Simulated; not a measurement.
# InSe (R3m): a band-gap study from r2SCAN to G0W0 at the band limit

Aim: a best estimate of the quasiparticle gap of InSe (R3m), with each correction and its cost laid out.

Program: an electronic-structure code. Level of theory: density functionals, hybrids, G0W0, plane waves, PAW. Results are calculated unless marked as measured.

Report form: the programs' logs are mostly left out.

The database entry behind the starting cell differs from later determinations by our own check (c about 1.5 % long), so it need not match the best structure at ambient conditions.

In doubt: masses and optical values from hybrid runs of this build are listed as unsure (step 11), which bears on the screening that GW takes from such a start.

## 1. The starting structure

The structure is trigonal, space group R3m (No. 160). Conventional cell: a = 4.000 Å, b = 4.000 Å, c = 25.320 Å, α = 90.00°, β = 90.00°, γ = 120.00°. Nearest to In lie 3 Se at 2.64 Å and 1 In at 2.82 Å. Nearest to In lie 3 Se at 2.63 Å and 1 In at 2.82 Å. Nearest to Se lie 3 In at 2.64 Å. Nearest to Se lie 3 In at 2.63 Å. Farther neighbours and most contacts between anions are not listed.

The cell and positions come from the Crystallography Open Database and are kept as given unless a step says otherwise. The default PAW set here is soft_2. Its files were made with PBE.

## 2. r2SCAN bands

Levels along a band path, at the cheap level, show where the edges lie and whether the meshes to come will hold them.

This step: DFT, r2SCAN, plane waves, PAW.

Input file input.yaml:

```yaml
crystal:
  lattice:
    - [2.0, 1.1547005384, 8.44]
    - [-2.0, 1.1547005384, 8.44]
    - [0.0, -2.3094010768, 8.44]
  atoms:
    - { symbol: In, position: [0.0, 0.0, 0.0] }
    - { symbol: In, position: [0.1114, 0.1114, 0.1114] }
    - { symbol: Se, position: [0.6165, 0.6165, 0.6165] }
    - { symbol: Se, position: [0.8281, 0.8281, 0.8281] }
kpoints:
  mp_grid: { grid: [6, 6, 6] }
  band_path:
    path:
      - [[0.0, 0.0, 0.0], [-0.5, -0.5, -0.5], [-0.5, -0.17914517, -0.82085483]]
      - [[-0.17914517, 0.17914517, -0.5], [0.0, 0.0, -0.5], [0.0, 0.0, 0.0], [0.0, 0.33957259, -0.33957259]]
      - [[-0.33957259, 0.0, -0.66042741], [-0.5, 0.0, -0.5], [0.0, 0.0, 0.0]]
    npoints: 10
hamiltonian:
  xc: r2scan
scf:
  occupations: { method: fermi_dirac, width: 0.02 }
  n_extra_bands: 5
output:
  eigenvalues: true
  write_density: true
  write_potential: true
  elf: true
  volumetric_format: npy
```

Run with:

```bash
dft run input.yaml --threads 3 --pin off --max-ram 92160MiB --backend cuda --events-out ev --progress --plain --runs-dir out --devices 1 --max-vram 13GiB  # rebuilt from the run's record
```

Elapsed: 6.8 s, on 1 × NVIDIA H100 80GB HBM3 (shared by 6 runs) with 3 threads of AMD EPYC 7R13 (Zen 3), shared host; peak memory 1.1 GiB; 7.6 s of CPU time.

This step gave:

```
filled bands         : 29
gap                  : 0.8669 eV
valence top at       : T
conduction bottom at : T
least direct gap     : 0.8669 eV
```

The gap is direct, at (-0.500, -0.500, -0.500).

Electronic bands along the path, in eV, zero at the top of the highest nominally filled band:

```
     point  band 26  band 27  band 28  band 29  band 30  band 31  band 32  band 33
         Γ    -1.37    -1.37    -1.28    -1.28     2.06     2.59     4.75     4.75
   halfway    -1.41    -1.23    -1.23    -0.83     1.58     2.62     4.71     4.71
         T    -1.44    -1.20    -1.20     0.00     0.87     2.63     4.67     4.67
   halfway    -2.99    -2.50    -2.16    -0.69     2.75     3.03     4.44     4.85
        H2    -3.77    -2.60    -2.31    -1.81     1.96     2.78     3.71     4.79
jump to H0    -3.77    -2.60    -2.31    -1.81     1.96     2.78     3.71     4.79
   halfway    -3.40    -3.00    -2.18    -1.60     2.17     2.65     3.75     4.72
         L    -2.43    -2.43    -2.33    -1.72     1.50     2.30     4.01     4.37
   halfway    -2.10    -1.97    -1.83    -1.03     2.36     2.55     4.46     4.68
         Γ    -1.37    -1.37    -1.28    -1.28     2.06     2.59     4.75     4.75
   halfway    -2.48    -2.44    -1.91    -1.01     2.53     2.83     3.91     4.98
        S0    -3.79    -2.64    -2.29    -1.78     2.00     2.70     3.74     4.76
jump to S2    -3.79    -2.64    -2.29    -1.78     2.00     2.70     3.74     4.76
   halfway    -2.99    -2.67    -2.55    -1.63     2.00     2.38     4.05     4.58
         F    -2.72    -2.59    -2.14    -1.55     1.51     2.26     3.67     3.99
   halfway    -2.26    -2.06    -1.73    -0.82     2.18     2.55     4.52     4.78
         Γ    -1.37    -1.37    -1.28    -1.28     2.06     2.59     4.75     4.75
```

ELF in the ac plane of the conventional cell at fractional y = 0.000, with atoms of In and Se within 0.2 Å of it. It is the smooth field of the valence electrons, not physical close to the nuclei.

Ten even steps from '0' (0.01) to '9' (0.79), each cell a mean:
```
12333211123322
44554200135554
00222333332210
22235788864222
00124566653100
00001222211000
00136889875200
00124455543200
00012333332100
00013444432100
00122222332100
00135788765200
00014677653100
88652100013578
57998411269986
78875322246887
22222333332222
00013455432100
66543222224556
46997421368985
99986300147999
33211233321123
11136788875211
11223566643211
```
Columns run along a (4.0 Å), rows up along c (25.3 Å), edges of the conventional cell, whose origin can differ from the input's. Atoms in or near the plane, at fractional coordinates: In at (0.00, 0.00), In at (0.00, 0.89), Se at (0.00, 0.38), Se at (0.00, 0.17).

Valence density in the ac plane of the conventional cell at fractional y = 0.000, with atoms of In and Se within 0.2 Å of it. It is the smooth field of the valence electrons, not physical close to the nuclei.

Ten steps, logarithmic in the rise over the least value, from '0' (0 e/Å³) to '9' (21 e/Å³), each cell a mean:
```
65421000001346
32210000000123
87521000011367
43211111111134
00000011100000
00000000000000
00001111110000
00001122111000
00000011100000
00000000000000
00000111110000
00001122211000
00000011100000
21100000000111
98521000012369
64321111111235
00000011100000
00000000000000
11111111111111
98521100112369
65311000001246
00000000000000
00001111111000
76421111111357
```
Columns run along a (4.0 Å), rows up along c (25.3 Å), edges of the conventional cell, whose origin can differ from the input's. Atoms in or near the plane, at fractional coordinates: In at (0.00, 0.00), In at (0.00, 0.89), Se at (0.00, 0.38), Se at (0.00, 0.17).

## 3. LDA

A second semilocal functional shows how much of the gap hangs on that choice alone.

This step: DFT, LDA, plane waves, PAW.

input.yaml, the sections that differ from step 2:

```yaml
kpoints:
  mp_grid: { grid: [6, 6, 6] }
  band_path:
    path:
      - [0.0, 0.0, 0.0]
      - [-0.5, -0.5, -0.5]
      - [-0.5, -0.17914517, -0.82085483]
      - [-0.17914517, 0.17914517, -0.5]
      - [0.0, 0.0, -0.5]
      - [0.0, 0.33957259, -0.33957259]
      - [-0.33957259, 0.0, -0.66042741]
      - [-0.5, 0.0, -0.5]
    npoints: 1
hamiltonian:
  xc: lda
scf:
  occupations: { method: fixed }
  n_extra_bands: 5
# crystal, output: as in step 2
```

Run time: 7.4 s. Hardware: 1 × NVIDIA H100 80GB HBM3 (shared by 6 runs) with 3 threads; peak memory 0.97 GiB.

This step gave:

- gap: 0.2153 eV
- valence top at: T
- conduction bottom at: T
- least direct gap: 0.2153 eV

The gap stands −0.65 eV against r2SCAN.

## 4. r2SCAN+SOC

Spin-orbit coupling can split or shift the edges; a non-collinear run measures by how much.

This step: DFT, r2SCAN with spin-orbit coupling, plane waves, PAW.

input.yaml, as its differences from that of step 3:

```diff
@@ -24,11 +24,10 @@
 hamiltonian:
-  xc: lda
+  xc: r2scan
 scf:
-  occupations: { method: fixed }
-  n_extra_bands: 5
+  occupations: { method: fermi_dirac, width: 0.02 }
+  n_extra_bands: 10
+magnetization:
+  noncollinear: true
+  spin_orbit: true
 output:
   eigenvalues: true
-  write_density: true
-  write_potential: true
-  elf: true
-  volumetric_format: npy
```

The job ended after 14 s (1 × NVIDIA H100 80GB HBM3 (shared by 6 runs) with 3 threads; peak memory 1.2 GiB; 33 s of CPU time).

This step gave:

```
gap                  : 0.8450 eV
valence top at       : T
conduction bottom at : T
least direct gap     : 0.8450 eV
```

The gap stands −0.02 eV against r2SCAN.

## 5. HSE06

The screened hybrid is the usual rung above semilocal functionals: a quarter of exact exchange, cut off beyond a few ångström.

This step: DFT, HSE06, plane waves, PAW.

input.yaml, as its differences from that of step 4:

```diff
@@ -11,3 +11,3 @@
 kpoints:
-  mp_grid: { grid: [6, 6, 6] }
+  mp_grid: { grid: [4, 4, 4] }
   band_path:
@@ -24,9 +24,6 @@
 hamiltonian:
-  xc: r2scan
+  xc: hse06
 scf:
-  occupations: { method: fermi_dirac, width: 0.02 }
-  n_extra_bands: 10
-magnetization:
-  noncollinear: true
-  spin_orbit: true
+  occupations: { method: fixed }
+  n_extra_bands: 5
 output:
```

Run time: 23 s. Hardware: 1 × NVIDIA H100 80GB HBM3 (shared by 6 runs) with 3 threads; peak memory 1.6 GiB; 42 s of CPU time.

Numbers from this step:

```yaml
gap: 1.183 eV
valence_top_at: T
conduction_bottom_at: T
least_direct_gap: 1.183 eV
```

The gap stands +0.32 eV against r2SCAN.

## 6. PBE0

PBE0 differs from HSE06 by long-range exchange, so the pair shows what that tail is worth.

This step: DFT, PBE0, plane waves, PAW.

input.yaml, as its differences from that of step 5:

```diff
@@ -24,3 +24,3 @@
 hamiltonian:
-  xc: hse06
+  xc: pbe0
 scf:
```

Wall time 26 s (1 × NVIDIA H100 80GB HBM3 (shared by 6 runs) with 3 threads); peak memory 1.6 GiB.

This step gave:

```
gap                  : 1.779 eV
valence top at       : T
conduction bottom at : T
least direct gap     : 1.779 eV
```

The gap stands +0.91 eV against r2SCAN.

## 7. Dielectric tensor

ε∞ sets how strongly the crystal screens. Perturbation theory gives it with local fields and without a sum over empty bands.

This step: dielectric response by perturbation theory, r2SCAN, plane waves, PAW.

Input file input.yaml:

```yaml
crystal:
  lattice:
    - [2.0, 1.1547005384, 8.44]
    - [-2.0, 1.1547005384, 8.44]
    - [0.0, -2.3094010768, 8.44]
  atoms:
    - { symbol: In, position: [0.0, 0.0, 0.0] }
    - { symbol: In, position: [0.1114, 0.1114, 0.1114] }
    - { symbol: Se, position: [0.6165, 0.6165, 0.6165] }
    - { symbol: Se, position: [0.8281, 0.8281, 0.8281] }
kpoints:
  mp_grid: { grid: [6, 6, 6] }
hamiltonian:
  xc: r2scan
scf:
  occupations: { method: fixed }
dielectric: {}
```

The job ended after 2.9 min (1 × NVIDIA H100 80GB HBM3 (shared by 6 runs) with 3 threads; peak memory 5.8 GiB; 6.7 min of CPU time).

Numbers from this step:

- stated error of ε∞: 0.043

One over ε∞ averages 0.14, under the quarter of exact exchange in PBE0, which by this rule of thumb may open the gap too far.

High-frequency dielectric tensor:

```
7.34 0.00 0.00
0.00 7.34 0.00
0.00 0.00 7.10
```

## 8. G0W0, 4×4×4 mesh, 123 empty bands, screening to 60 eV

G0W0 replaces the xc potential by the self-energy, built once from these orbitals. Only a window of levels is corrected, while the sums run over the empty bands that the input names.

This step: G0W0 on r2SCAN, plane waves, PAW.

input.yaml, the sections that differ from step 7:

```yaml
kpoints:
  mp_grid: { grid: [4, 4, 4] }
gw:
  n_empty_bands: 123
  ecut_chi: 60
  qp_bands: [v2, c2]
  qp_kpoints: band_edges
  screening: { model: contour_deformation }
# crystal, hamiltonian, scf: as in step 7
# dielectric: removed
```

Run time: 33 s. Hardware: 1 × NVIDIA H100 80GB HBM3 (shared by 6 runs) with 3 threads; peak memory 1.9 GiB.

This step gave:

* bands summed: 152
* RPA ε∞ on this mesh (eigenvalues): 8.009, 8.009, 10.51
* plane waves in the screening matrix: 137
* G0W0 gap on the mesh: 1.343 eV
* k of the valence top: -0.5, -0.5, -0.5
* k of the conduction bottom: -0.5, -0.5, -0.5
* starting gap on the mesh: 0.8639 eV
* least direct G0W0 gap on the computed points: 1.343 eV

The gap on the mesh goes from 0.86 eV to 1.34 eV, a correction of +0.48 eV. Between the two edge states, bare exchange in place of the xc potential would open the gap by 4.67 eV, and correlation takes back 4.19 eV.

## 9. G0W0, 4×4×4 mesh, 349 empty bands, screening to 120 eV

Bands and screening cutoff are moved together, since each hides the error of the other.

input.yaml, as its differences from that of step 8:

```diff
@@ -17,4 +17,4 @@
 gw:
-  n_empty_bands: 123
-  ecut_chi: 60
+  n_empty_bands: 349
+  ecut_chi: 120
   qp_bands: [v2, c2]
```

The job ended after 80 s (1 × NVIDIA H100 80GB HBM3 (shared by 6 runs) with 3 threads; peak memory 2.3 GiB).

Numbers from this step:

```yaml
bands_summed: 378
rpa_eps_infinity_on_this_mesh_eigenvalues: 7.956, 7.956, 10.49
plane_waves_in_the_screening_matrix: 363
g0w0_gap_on_the_mesh: 1.379 eV
k_of_the_valence_top: -0.5, -0.5, -0.5
k_of_the_conduction_bottom: -0.5, -0.5, -0.5
starting_gap_on_the_mesh: 0.8639 eV
least_direct_g0w0_gap_on_the_computed_points: 1.379 eV
```

Against the run with 4×4×4 mesh, 123 empty bands, screening to 60 eV, the gap moves by +0.04 eV.

## 10. G0W0, 4×4×4 mesh, 751 empty bands, screening to 200 eV

input.yaml, as its differences from that of step 9:

```diff
@@ -17,4 +17,4 @@
 gw:
-  n_empty_bands: 349
-  ecut_chi: 120
+  n_empty_bands: 751
+  ecut_chi: 200.0
   qp_bands: [v2, c2]
```

The job ended after 1.8 min (1 × NVIDIA H100 80GB HBM3 (shared by 6 runs) with 3 threads; peak memory 3.6 GiB; 3.2 min of CPU time).

Numbers from this step:

- bands summed: 780
- RPA ε∞ on this mesh (eigenvalues): 7.958, 7.958, 10.50
- plane waves in the screening matrix: 733
- q-points in the mesh: 64
- G0W0 gap on the mesh: 1.370 eV
- k of the valence top: -0.5, -0.5, -0.5
- k of the conduction bottom: -0.5, -0.5, -0.5
- starting gap on the mesh: 0.8639 eV
- Z at the valence top: 0.7783
- Z at the conduction bottom: 0.8009
- least direct G0W0 gap on the computed points: 1.370 eV

Against the run with 4×4×4 mesh, 349 empty bands, screening to 120 eV, the gap moves by −0.009 eV.

Limits: finite bands, cutoff and mesh; no spin-orbit coupling. v1 is the top filled band, c1 the lowest empty one. Levels before and after the correction, in eV, zero at the valence-band top of each column:

```
           conduction bottom  valence top
Kohn-Sham               0.86         0.00
     G0W0               1.37         0.00
```

```
                         level  occupation  energy (eV)
Kohn-Sham  (-0.5 -0.5 -0.5) v2           2       -1.195
Kohn-Sham  (-0.5 -0.5 -0.5) v1           2        0.000
Kohn-Sham  (-0.5 -0.5 -0.5) c1           0        0.864
Kohn-Sham  (-0.5 -0.5 -0.5) c2           0        2.629
     G0W0  (-0.5 -0.5 -0.5) v2           2       -1.221
     G0W0  (-0.5 -0.5 -0.5) v1           2        0.000
     G0W0  (-0.5 -0.5 -0.5) c1           0        1.370
     G0W0  (-0.5 -0.5 -0.5) c2           0        3.187
```

How the two edges are built up, in eV (the quasiparticle level is the starting level plus Σx plus Σc less Vxc):

```
      run               edge  start      Σx     Σc     Vxc     Z    QP
152 bands        valence top   7.06  -16.31   1.21  -15.08  0.78  7.04
152 bands  conduction bottom   7.93  -10.16  -2.98  -13.60  0.80  8.38
378 bands        valence top   7.06  -16.31   0.85  -15.08  0.78  6.68
378 bands  conduction bottom   7.93  -10.16  -3.31  -13.60  0.80  8.05
780 bands        valence top   7.06  -16.31   0.69  -15.08  0.78  6.52
780 bands  conduction bottom   7.93  -10.16  -3.48  -13.60  0.80  7.89
```

## 11. G0W0@HSE06, 4×4×4 mesh, 349 empty bands, screening to 120 eV

The same correction from a different start measures what one shot leaves open. Bands and cutoff differ from the step before, so it is read against an earlier run that matches them.

This step: G0W0 on HSE06, plane waves, PAW.

input.yaml, as its differences from that of step 10:

```diff
@@ -13,3 +13,3 @@
 hamiltonian:
-  xc: r2scan
+  xc: hse06
 scf:
@@ -17,4 +17,4 @@
 gw:
-  n_empty_bands: 751
-  ecut_chi: 200.0
+  n_empty_bands: 349
+  ecut_chi: 120
   qp_bands: [v2, c2]
```

The job ended after 1.9 min (1 × NVIDIA H100 80GB HBM3 (shared by 6 runs) with 3 threads; peak memory 2.1 GiB; 2.6 min of CPU time).

This step gave:

- bands summed: 378
- RPA ε∞ on this mesh (eigenvalues): 7.032, 7.032, 7.452
- plane waves in the screening matrix: 363
- G0W0 gap on the mesh: 1.540 eV
- k of the valence top: -0.5, -0.5, -0.5
- k of the conduction bottom: -0.5, -0.5, -0.5
- starting gap on the mesh: 1.183 eV
- least direct G0W0 gap on the computed points: 1.540 eV

Against the run with 4×4×4 mesh, 349 empty bands, screening to 120 eV on r2SCAN, the gap moves by +0.16 eV, while the start moved by +0.32 eV.

(Continued in part 2 of 2.)

[Paths, hosts, dates, memory and timing lines, banners, echoed tables and standing remarks are left out of the program output.]

[Logs are printed without paths, hosts, clocks, repeated set-up lines and the standing remarks that a program may print on its own settings, such as how far it seeks lower states.]

[Runs of the session that timed out or met a known fault of the program may be left out.]

[Cells called generated may have been cut or substituted from an entry of the Crystallography Open Database or the Materials Project.]

[Hosts, paths, dates, database ids (printed as entryN), source tags and the programs' standing remarks are cut or masked in the printed files.]
